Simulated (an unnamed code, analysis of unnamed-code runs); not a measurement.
Records of electronic-structure calculations.

## Ba2ZnF6 (I4/mmm):Ba_Zn (−1), core-level shifts

The cell holds 54 atoms: 13 Ba, 5 Zn and 36 F. Its edges and angles: a = 8.216 Å, b = 12.323 Å, c = 8.441 Å, α = 104.1°, β = 104.1°, γ = 90.0°. It derives from Ba2ZnF6 (space group I4/mmm). Nearest the centre at fractional (0.247, 0.501, -0.002): Ba12 at 0.23 Å, F14 at 2.33 Å, F18 at 2.36 Å, F13 at 2.39 Å, F24 at 2.42 Å, F15 at 2.46 Å, F45 at 2.75 Å, F42 at 2.81 Å.

| Item | Value |
| --- | --- |
| method | plane-wave PAW DFT, PBEsol; single point of a charged defect supercell with a full core hole on one atom; PAW set soft_1 (and 1 further level or step) |
| program | unnamed code and analysis of the unnamed code runs 0.2.0 |
| settings of one run | cutoff 420 eV, 1×1×1 k-mesh, smearing width 0.01 eV, host energy dense -2202.51 eV/atom, host miss at planned k 0.000336745 eV/atom, planned k 1x1x1 Gamma-centred, hole atom 44, distance 2.751 Å, PAW set soft 1, cell from the host's, relaxed in a run of its own |
| cost | 7 runs, 2.7 min in all on 4 threads of Arm Neoverse V2, shared host (the runs of this entry) |
| notes | The run is spin-polarised, with a total moment of 1.00 μB a cell (absolute 1.23). One k-point samples the zone, so gaps and level spacings can miss the band edges. What this leaves open: sampling at the zone centre alone can move energies of charged and open-shell states by tenths of an eV or more in cells of this size; the images are only 8.2 Å apart; PBEsol makes the gap too small and tends to spread out bound carriers; spin–orbit coupling, which can matter with heavy atoms, is left out. |
| shift of F 1s on F15, 2.5 Å from the centre | +0.46 eV |
| shift of F 1s on F14, 2.3 Å from the centre | -0.36 eV |
| shift of F 1s on F45, 2.8 Å from the centre | +0.33 eV |
| shift of Ba 3d on Ba12, 0.2 Å from the centre | -0.31 eV |

The largest shift is +0.46 eV, on F15: the images of the charged defect can move it by tenths of an eV, so its size isn't settled. Total-energy differences hold the final-state screening. The far atom is only some ångströms off, so it stands for the bulk roughly; holes see their images.

[Hosts, paths, dates, database ids (printed as entryN), source tags and the programs' standing remarks are cut or masked in the printed files.]
